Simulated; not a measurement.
Entries from a set of simulations; values are calculated unless marked as measured.

**Localised basis functions on amorphous Si (76 atoms)**

The cell holds 76 atoms: 76 Si. Cell: a = 11.521 Å, b = 11.521 Å, c = 11.521 Å, α = 90.0°, β = 90.0°, γ = 90.0°. 76 atoms (76 Si) placed at random at 2.32 g/cm^3, melted at 3500 K for 10 ps at fixed volume with the Tersoff potential (Tersoff, Phys. Rev. B 39, 5566 (1989)). Quenched from 3100 K to 500 K at 10 K/ps and fixed volume, annealed at 900 K for 50 ps, held 5 ps.

* method: Kohn-Sham DFT, PBE, PAW (set soft_2), plane waves (and 3 further levels or steps)
* program: unnamed code
* settings of one run: cutoff 420 eV, 1×1×1 k-mesh, Gaussian occupations, smearing width 0.025 eV, threads 4, repeats 1×1×1, PAW set soft 2
* cost: 11 runs, 8.4 min in all on 4 threads of Intel Xeon Platinum 8259CL at 2.50GHz (Skylake/Cascade Lake), shared host (the runs of this entry)
* notes: One k-point samples the zone, so gaps and level spacings can miss the band edges. The pressure of a single frame lacks the kinetic term. Only the Γ point is sampled, in a cell whose shortest periodic width is 12 Å.
* free energy per atom: -635.4657 eV/atom
* pressure: -0.2113 GPa
* r.m.s. force component: 0.6032 eV/Å
* spacing of highest filled and lowest empty level: 0.0968 eV
* wall time of the 11 DFT runs: 8.4 min

Against plane waves at 750 eV, the forces differ by 0.17 meV/Å (0.029 %) with support functions medium, and by 0.025 meV/Å in the closest run (support functions high). At 76 atoms the fastest of the runs at a preset level, support functions low, takes 1.9 times the time of plane waves, in 10 SCF cycles against 9.

[Hosts, paths, dates, database ids (printed as entryN), source tags and the programs' standing remarks are cut or masked in the printed files.]
